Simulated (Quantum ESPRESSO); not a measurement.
# C (Diamond) under biaxial strain, [001] free

How do the gap, the valleys and the masses of C (Diamond) change in a film strained to its substrate, grown along [001]? The cell was relaxed beforehand at this level; its volume lies 1.1 % under that of the starting entry.

Calculated with Quantum ESPRESSO 7.5; DFT PBEsol, scalar-relativistic, plane waves, GBRV ultrasoft pseudopotentials.

**1. Starting point**

It takes space group Fd-3m (No. 227, cubic). The conventional cell has a = 3.554 Å, b = 3.554 Å, c = 3.554 Å, α = 90.00°, β = 90.00°, γ = 90.00°. Nearest to C lie 4 C at 1.54 Å.

**2. Ground state**

The ground state of the cell from which the strained cells are made.

scf.in reads:

```
 &control
    calculation='scf',
    prefix='x',
    outdir='./tmp',
    pseudo_dir='./pseudo',
    tprnfor=.true.,
    tstress=.true.,
 /
 &system
    ibrav=0,
    nat=2,
    ntyp=1,
    ecutwfc=45.0,
    ecutrho=270.0,
    occupations='fixed',
    nbnd=6,
 /
 &electrons
    conv_thr=1.0d-12,
    mixing_beta=0.7,
    electron_maxstep=100,
 /
ATOMIC_SPECIES
 C      12.0110  C.upf
CELL_PARAMETERS angstrom
     0.000000000    1.777049355    1.777049355
     1.777049355    0.000000000    1.777049355
     1.777049355    1.777049355    0.000000000
ATOMIC_POSITIONS crystal
 C      0.500000000   0.500000000   0.500000000
 C      0.750000000   0.750000000   0.750000000
K_POINTS automatic
 8 8 8 0 0 0
```

The run is started by

```sh
$ OMP_NUM_THREADS=1 mpirun -n 3 pw.x -nk 3 -in scf.in > scf.out
```

What it wrote:

```text
Program PWSCF v.7.5

     This program is part of the open-source Quantum ESPRESSO suite
     for quantum simulation of materials; please cite
         "P. Giannozzi et al., J. Phys.:Condens. Matter 21 395502 (2009);
         "P. Giannozzi et al., J. Phys.:Condens. Matter 29 465901 (2017);
         "P. Giannozzi et al., J. Chem. Phys. 152 154105 (2020);
     in publications or presentations arising from this work. More details at

     Message from routine setup:
[...]
Total force =     0.000000     Total SCF correction =     0.000000

     Computing stress (Cartesian axis) and pressure

          total   stress  (Ry/bohr**3)                   (kbar)     P=        0.31
[...]
-0.00000000   0.00000208  -0.00000000           -0.00        0.31       -0.00
  -0.00000000  -0.00000000   0.00000208           -0.00       -0.00        0.31

     Writing all to output data dir ./tmp/x.save/ :
     XML data file, charge density, pseudopotentials, collected wavefunctions

   JOB DONE.
[key lines of the parts left out:]
!    total energy              =     -22.94753184 Ry
convergence has been achieved in   8 iterations
```

It took 3 s on 3 MPI ranks of Intel Xeon at 2.80GHz (Skylake/Cascade Lake), shared host; peak memory 0.08 GiB; 7.7 s of CPU time.

A gap read on the k-mesh alone can miss the band edges.

Numbers from this step:

```yaml
free_energy: -312.2171 eV
energy_per_atom: -156.1085 eV
volume_per_atom: 5.612 Å³
pressure: 0.031 GPa
gap_on_the_ground_state_mesh: 4.037 eV
```

At this level the gap is 4.04 eV on the k-mesh of the self-consistent run, which can miss the band edges.

**3. Cell, strain +0 %**

The unstrained member of the series.

Edit scf.in of step 2 so:

```diff
@@ -14,7 +14,8 @@
     ecutrho=270.0,
-    occupations='fixed',
-    nbnd=6,
+    occupations='smearing',
+    smearing='gaussian',
+    degauss=0.001,
  /
  &electrons
-    conv_thr=1.0d-12,
+    conv_thr=1.0d-10,
     mixing_beta=0.7,
@@ -25,4 +26,4 @@
 CELL_PARAMETERS angstrom
-     0.000000000    1.777049355    1.777049355
-     1.777049355    0.000000000    1.777049355
+     0.000000000    1.777049355    1.777101105
+     1.777049355    0.000000000    1.777101105
      1.777049355    1.777049355    0.000000000
```

What it wrote:

```text
[banner, memory and clock lines left out]
Program PWSCF v.7.5

     Message from routine setup:
     using ibrav=0 with symmetry is DISCOURAGED, use correct ibrav instead

     G-vector sticks info

     bravais-lattice index     =            0
     lattice parameter (alat)  =       4.7492  a.u.
     unit-cell volume          =      75.7422 (a.u.)^3
     number of atoms/cell      =            2
     number of atomic types    =            1
[...]
Total force =     0.000000     Total SCF correction =     0.000000

     Computing stress (Cartesian axis) and pressure

          total   stress  (Ry/bohr**3)                   (kbar)     P=        0.18
   0.00000182  -0.00000000   0.00000000            0.27       -0.00        0.00
  -0.00000000   0.00000182   0.00000000           -0.00        0.27        0.00
   0.00000000   0.00000000  -0.00000003            0.00        0.00       -0.00

     XML data file, charge density, pseudopotentials, collected wavefunctions
[key lines of the parts left out:]
!    total energy              =     -22.94753184 Ry
the Fermi energy is    16.0227 ev
convergence has been achieved in   7 iterations
```

It took 3.7 s on 3 MPI ranks; peak memory 0.08 GiB.

The pressure is 0.02 GPa.

The run ends at a pressure of 0.02 GPa.

**4. Band edges, strain +0 %**

The curvature is taken from levels at small steps around each extremum, in 13 directions and at two step lengths.

bands.in reads:

```
 &control
  verbosity = 'high'
    calculation='bands',
    prefix='x',
    outdir='./tmp',
    pseudo_dir='./pseudo',
 /
 &system
  nbnd = 12
    ibrav=0,
    nat=2,
    ntyp=1,
    ecutwfc=45.0,
    ecutrho=270.0,
    occupations='smearing',
    smearing='gaussian',
    degauss=0.001,
 /
 &electrons
  diago_full_acc = .true.
  diago_thr_init = 1.0d-9
    conv_thr=1.0d-10,
    mixing_beta=0.7,
    electron_maxstep=100,
 /
ATOMIC_SPECIES
 C      12.0110  C.upf
CELL_PARAMETERS angstrom
     0.000000000    1.777049355    1.777101105
     1.777049355    0.000000000    1.777101105
     1.777049355    1.777049355    0.000000000
ATOMIC_POSITIONS crystal
 C      0.500000000   0.500000000   0.500000000
 C      0.750000000   0.750000000   0.750000000
K_POINTS crystal
 212
   0.000000000  0.367317294  0.367317294 1
   0.000000000  0.378630341  0.378630341 1
   0.011313048  0.367317294  0.378630341 1
   0.011313377  0.378630671  0.367317294 1
   0.007999533  0.375316826  0.383316359 1
  -0.007999533  0.375316826  0.367317294 1
   0.007999766  0.383316592  0.375316826 1
  -0.007999766  0.367317061  0.375316826 1
      [... 204 more points cut here ...]
```

The run is started by

```sh
$ OMP_NUM_THREADS=1 mpirun -n 3 pw.x -nk 3 -in bands.in > bands.out
```

What it wrote:

```text
[banner, memory and clock lines left out]
Program PWSCF v.7.5

     Atomic positions and unit cell read from directory:
     ./tmp/x.save/

     Message from routine setup:
     using ibrav=0 with symmetry is DISCOURAGED, use correct ibrav instead

     G-vector sticks info

     bravais-lattice index     =            0
     lattice parameter (alat)  =       4.7492  a.u.
     unit-cell volume          =      75.7422 (a.u.)^3
     number of atoms/cell      =            2
     number of atomic types    =            1
     number of electrons       =         8.00
[...]
35.5868  36.9467  46.8967  47.5563

          k = 0.5195 0.0160 0.0000 (   387 PWs)   bands (ev):

    -3.2209   5.1705   7.7441   7.7543  17.5780  20.3030  28.5393  28.5598
    35.4433  36.8747  46.3823  47.7521

          k = 0.5195 0.0000 0.0160 (   387 PWs)   bands (ev):

    -3.2209   5.1705   7.7442   7.7542  17.5780  20.3030  28.5385  28.5606
    35.4433  36.8746  46.3823  47.7518

     [... levels at further points cut ...]
          k = 0.0527 0.0158-0.0185 (   377 PWs)   bands (ev):

    -8.0674  13.1592  13.2975  13.4346  19.0944  19.3621  19.3918  27.1931
    32.7384  38.2817  39.6671  40.8825

     XML data file, pseudopotentials, collected wavefunctions
```

Elapsed: 7.9 s, on 3 MPI ranks; peak memory 0.08 GiB.

Principal masses from central differences at 0.008 and 0.03 1/Å; none where several bands meet, where no mass tensor could be fitted or where the gap at the point is too small for a parabola; 0.04 and 0.08 1/Å away from Γ, extrapolated to zero step, since the plane-wave count jumps with k; further search points (duplicates, points on the flank of a listed extremum, points without a mass tensor) are left out. Band extrema:

```
      band          point  k1      k2      k3  valleys in the zone  degeneracy  E - E_VBM (eV)  direct gap there (eV)  m1 (m_e)  m2 (m_e)  m3 (m_e)  DOS mass of one valley (m_e)  conductivity mass (m_e)  non-parabolicity (1/eV)
conduction  (0,0.37,0.37)   0  0.3673  0.3673                    6           1           4.034                  9.799     0.286     0.286      1.62                          0.51                    0.394                        -
   valence              Γ   0       0       0                    1           3               0                  5.567         -         -         -                             -                        -                        -
```

The gap is 4.034 eV.

**5. Cell, strain -0.5 %**

The strain in the plane is imposed. The free axis is adjusted in a few runs until its stress vanishes, with the ions relaxed where symmetry leaves them free; the last run is shown.

Edit scf.in of step 3 so:

```diff
@@ -26,5 +26,5 @@
 CELL_PARAMETERS angstrom
-     0.000000000    1.777049355    1.777101105
-     1.777049355    0.000000000    1.777101105
-     1.777049355    1.777049355    0.000000000
+     0.000000000    1.768164108    1.779429172
+     1.768164108    0.000000000    1.779429172
+     1.768164108    1.768164108    0.000000000
 ATOMIC_POSITIONS crystal
```

The run is started by

```sh
$ OMP_NUM_THREADS=1 mpirun -n 3 pw.x -nk 3 -in scf.in > scf.out
```

What it wrote:

```text
[banner, memory and clock lines left out]
Program PWSCF v.7.5

     Message from routine setup:
     using ibrav=0 with symmetry is DISCOURAGED, use correct ibrav instead

     G-vector sticks info

     bravais-lattice index     =            0
     lattice parameter (alat)  =       4.7405  a.u.
     unit-cell volume          =      75.0849 (a.u.)^3
     number of atoms/cell      =            2
     number of atomic types    =            1
[...]
Total force =     0.000000     Total SCF correction =     0.000000

     Computing stress (Cartesian axis) and pressure

          total   stress  (Ry/bohr**3)                   (kbar)     P=       39.98
   0.00040772  -0.00000000   0.00000000           59.98       -0.00        0.00
  -0.00000000   0.00040772   0.00000000           -0.00       59.98        0.00
   0.00000000   0.00000000  -0.00000008            0.00        0.00       -0.01

     XML data file, charge density, pseudopotentials, collected wavefunctions
[key lines of the parts left out:]
!    total energy              =     -22.94736217 Ry
the Fermi energy is    16.2261 ev
convergence has been achieved in   7 iterations
```

Wall time 3.6 s (3 MPI ranks); peak memory 0.22 GiB; 10 s of CPU time.

With a free strain of +0.13 %, built into this cell, the stress on the free axis is gone.

**6. Band edges, strain -0.5 %**

bands.in reads:

```
 &control
  verbosity = 'high'
    calculation='bands',
    prefix='x',
    outdir='./tmp',
    pseudo_dir='./pseudo',
 /
 &system
  nbnd = 12
    ibrav=0,
    nat=2,
    ntyp=1,
    ecutwfc=45.0,
    ecutrho=270.0,
    occupations='smearing',
    smearing='gaussian',
    degauss=0.001,
 /
 &electrons
  diago_full_acc = .true.
  diago_thr_init = 1.0d-9
    conv_thr=1.0d-10,
    mixing_beta=0.7,
    electron_maxstep=100,
 /
ATOMIC_SPECIES
 C      12.0110  C.upf
CELL_PARAMETERS angstrom
     0.000000000    1.768164108    1.779429172
     1.768164108    0.000000000    1.779429172
     1.768164108    1.768164108    0.000000000
ATOMIC_POSITIONS crystal
 C      0.500000000   0.500000000   0.500000000
 C      0.750000000   0.750000000   0.750000000
K_POINTS crystal
 265
   0.000000000  0.367925182  0.367925182 1
   0.000000000  0.379181665  0.379181665 1
   0.011256482  0.367925182  0.379181665 1
   0.011328198  0.379253380  0.367925182 1
   0.007959535  0.375884717  0.383844252 1
  -0.007959535  0.375884717  0.367925182 1
   0.008010246  0.383894963  0.375884717 1
  -0.008010246  0.367874472  0.375884717 1
      [... 257 more points cut here ...]
```

The run is started by

```sh
$ OMP_NUM_THREADS=1 mpirun -n 3 pw.x -nk 3 -in bands.in > bands.out
```

What it wrote:

```text
[banner, memory and clock lines left out]
Program PWSCF v.7.5

     Atomic positions and unit cell read from directory:
     ./tmp/x.save/

     Message from routine setup:
     using ibrav=0 with symmetry is DISCOURAGED, use correct ibrav instead

     G-vector sticks info

     bravais-lattice index     =            0
     lattice parameter (alat)  =       4.7405  a.u.
     unit-cell volume          =      75.0849 (a.u.)^3
     number of atoms/cell      =            2
     number of atomic types    =            1
     number of electrons       =         8.00
[...]
35.9656  37.2872  47.1551  47.7905

          k = 0.5220 0.0160-0.0000 (   385 PWs)   bands (ev):

    -3.1138   5.3183   7.8119   7.8376  17.7066  20.4377  28.7624  28.9207
    35.8242  37.2148  46.6423  48.0787

          k = 0.5220 0.0000 0.0160 (   385 PWs)   bands (ev):

    -3.1138   5.3185   7.8222   7.8274  17.7065  20.4376  28.7404  28.9416
    35.8251  37.2138  46.6402  47.9986

     [... levels at further points cut ...]
          k = 0.0158-0.0184-0.0173 (   370 PWs)   bands (ev):

    -8.0726  13.5334  13.6422  13.6826  19.2874  19.3092  19.3841  27.5196
    32.9296  39.6751  39.9976  41.0728

     XML data file, pseudopotentials, collected wavefunctions
```

Elapsed: 9.3 s, on 3 MPI ranks; peak memory 0.22 GiB; 25 s of CPU time.

Principal masses from central differences at 0.008 and 0.03 1/Å; none where several bands meet, where no mass tensor could be fitted or where the gap at the point is too small for a parabola; 0.04 and 0.08 1/Å away from Γ, extrapolated to zero step, since the plane-wave count jumps with k; further search points (duplicates, points on the flank of a listed extremum, points without a mass tensor) are left out. Band extrema:

```
      band          point      k1      k2      k3  valleys in the zone  degeneracy  E - E_VBM (eV)  direct gap there (eV)  m1 (m_e)  m2 (m_e)  m3 (m_e)  DOS mass of one valley (m_e)  conductivity mass (m_e)  non-parabolicity (1/eV)
conduction  (0,0.37,0.37)       0  0.3679  0.3679                    4           1           3.971                  9.844     0.285     0.286      1.61                         0.509                    0.394                        -
conduction  (0.37,0.37,0)  0.3663  0.3663       0                    2           1           4.123                    9.9     0.286     0.286      1.65                         0.513                    0.395                        -
   valence              Γ       0       0       0                    1           2               0                  5.533         -         -         -                             -                        -                        -
```

The gap is 3.971 eV, -64 meV against the first member of the series.

**7. Cell, strain +0.5 %**

Edit scf.in of step 5 so:

```diff
@@ -26,5 +26,5 @@
 CELL_PARAMETERS angstrom
-     0.000000000    1.768164108    1.779429172
-     1.768164108    0.000000000    1.779429172
-     1.768164108    1.768164108    0.000000000
+     0.000000000    1.785934602    1.774790267
+     1.785934602    0.000000000    1.774790267
+     1.785934602    1.785934602    0.000000000
 ATOMIC_POSITIONS crystal
```

The run is started by

```sh
$ OMP_NUM_THREADS=1 mpirun -n 3 pw.x -nk 3 -in scf.in > scf.out
```

What it wrote:

```text
[banner, memory and clock lines left out]
Program PWSCF v.7.5

     Message from routine setup:
     using ibrav=0 with symmetry is DISCOURAGED, use correct ibrav instead

     G-vector sticks info

     bravais-lattice index     =            0
     lattice parameter (alat)  =       4.7580  a.u.
     unit-cell volume          =      76.4020 (a.u.)^3
     number of atoms/cell      =            2
     number of atomic types    =            1
[...]
Total force =     0.000000     Total SCF correction =     0.000000

     Computing stress (Cartesian axis) and pressure

          total   stress  (Ry/bohr**3)                   (kbar)     P=      -38.18
  -0.00038942  -0.00000000   0.00000000          -57.29       -0.00        0.00
   0.00000000  -0.00038942   0.00000000            0.00      -57.29        0.00
   0.00000000   0.00000000   0.00000017            0.00        0.00        0.02

     XML data file, charge density, pseudopotentials, collected wavefunctions
[key lines of the parts left out:]
!    total energy              =     -22.94739956 Ry
the Fermi energy is    15.8405 ev
convergence has been achieved in   7 iterations
```

Elapsed: 4 s, on 3 MPI ranks; peak memory 0.22 GiB; 9.8 s of CPU time.

With a free strain of -0.13 %, built into this cell, the stress on the free axis is gone.

**8. Band edges, strain +0.5 %**

bands.in reads:

```
 &control
  verbosity = 'high'
    calculation='bands',
    prefix='x',
    outdir='./tmp',
    pseudo_dir='./pseudo',
 /
 &system
  nbnd = 12
    ibrav=0,
    nat=2,
    ntyp=1,
    ecutwfc=45.0,
    ecutrho=270.0,
    occupations='smearing',
    smearing='gaussian',
    degauss=0.001,
 /
 &electrons
  diago_full_acc = .true.
  diago_thr_init = 1.0d-9
    conv_thr=1.0d-10,
    mixing_beta=0.7,
    electron_maxstep=100,
 /
ATOMIC_SPECIES
 C      12.0110  C.upf
CELL_PARAMETERS angstrom
     0.000000000    1.785934602    1.774790267
     1.785934602    0.000000000    1.774790267
     1.785934602    1.785934602    0.000000000
ATOMIC_POSITIONS crystal
 C      0.500000000   0.500000000   0.500000000
 C      0.750000000   0.750000000   0.750000000
K_POINTS crystal
 265
   0.000000000  0.366276270  0.366276270 1
   0.000000000  0.377645882  0.377645882 1
   0.011369613  0.366276270  0.377645882 1
   0.011298666  0.377574935  0.366276270 1
   0.008039530  0.374315800  0.382355330 1
  -0.008039530  0.374315800  0.366276270 1
   0.007989363  0.382305163  0.374315800 1
  -0.007989363  0.366326437  0.374315800 1
      [... 257 more points cut here ...]
```

The run is started by

```sh
$ OMP_NUM_THREADS=1 mpirun -n 3 pw.x -nk 3 -in bands.in > bands.out
```

What it wrote:

```text
[banner, memory and clock lines left out]
Program PWSCF v.7.5

     Atomic positions and unit cell read from directory:
     ./tmp/x.save/

     Message from routine setup:
     using ibrav=0 with symmetry is DISCOURAGED, use correct ibrav instead

     G-vector sticks info

     bravais-lattice index     =            0
     lattice parameter (alat)  =       4.7580  a.u.
     unit-cell volume          =      76.4020 (a.u.)^3
     number of atoms/cell      =            2
     number of atomic types    =            1
     number of electrons       =         8.00
[...]
35.2028  36.6072  46.6205  47.2355

          k = 0.5164 0.0160 0.0000 (   387 PWs)   bands (ev):

    -3.3373   5.0400   7.6765   7.6818  17.4514  20.1796  28.1514  28.3446
    35.0571  36.5352  46.1056  47.4377

          k = 0.5164 0.0000 0.0160 (   387 PWs)   bands (ev):

    -3.3373   5.0399   7.6664   7.6917  17.4515  20.1797  28.1731  28.3239
    35.0562  36.5362  46.1092  47.5091

     [... levels at further points cut ...]
          k = 0.0167-0.0185-0.0167 (   390 PWs)   bands (ev):

    -8.1537  13.2271  13.3036  13.3778  18.9101  18.9730  19.0045  26.8069
    32.3875  39.1726  39.4767  40.5705

     XML data file, pseudopotentials, collected wavefunctions
```

Elapsed: 8.8 s, on 3 MPI ranks; peak memory 0.22 GiB.

Principal masses from central differences at 0.008 and 0.03 1/Å; none where several bands meet, where no mass tensor could be fitted or where the gap at the point is too small for a parabola; 0.04 and 0.08 1/Å away from Γ, extrapolated to zero step, since the plane-wave count jumps with k; further search points (duplicates, points on the flank of a listed extremum, points without a mass tensor) are left out. Band extrema:

```
      band          point      k1      k2      k3  valleys in the zone  degeneracy  E - E_VBM (eV)  direct gap there (eV)  m1 (m_e)  m2 (m_e)  m3 (m_e)  DOS mass of one valley (m_e)  conductivity mass (m_e)  non-parabolicity (1/eV)
conduction  (0,0.37,0.37)       0  0.3663  0.3663                    4           1           4.003                  9.735     0.285     0.287      1.63                          0.51                    0.394                        -
conduction  (0.37,0.37,0)  0.3678  0.3678       0                    2           1           3.854                  9.695     0.286     0.286       1.6                         0.507                    0.394                        -
   valence              Γ       0       0       0                    1           1               0                  5.431     0.285     0.285     0.529                          0.35                    0.337                        -
```

The gap is 3.854 eV, -181 meV against the first member of the series.

[end of part 1 of 3]

[Launcher and loader lines and one remark on files are left out of these logs.]

[Logs are printed without paths, hosts, clocks, repeated set-up lines and the standing remarks that a program may print on its own settings, such as how far it seeks lower states.]

[Hosts, paths, dates, database ids (printed as entryN), source tags and the programs' standing remarks are cut or masked in the printed files.]
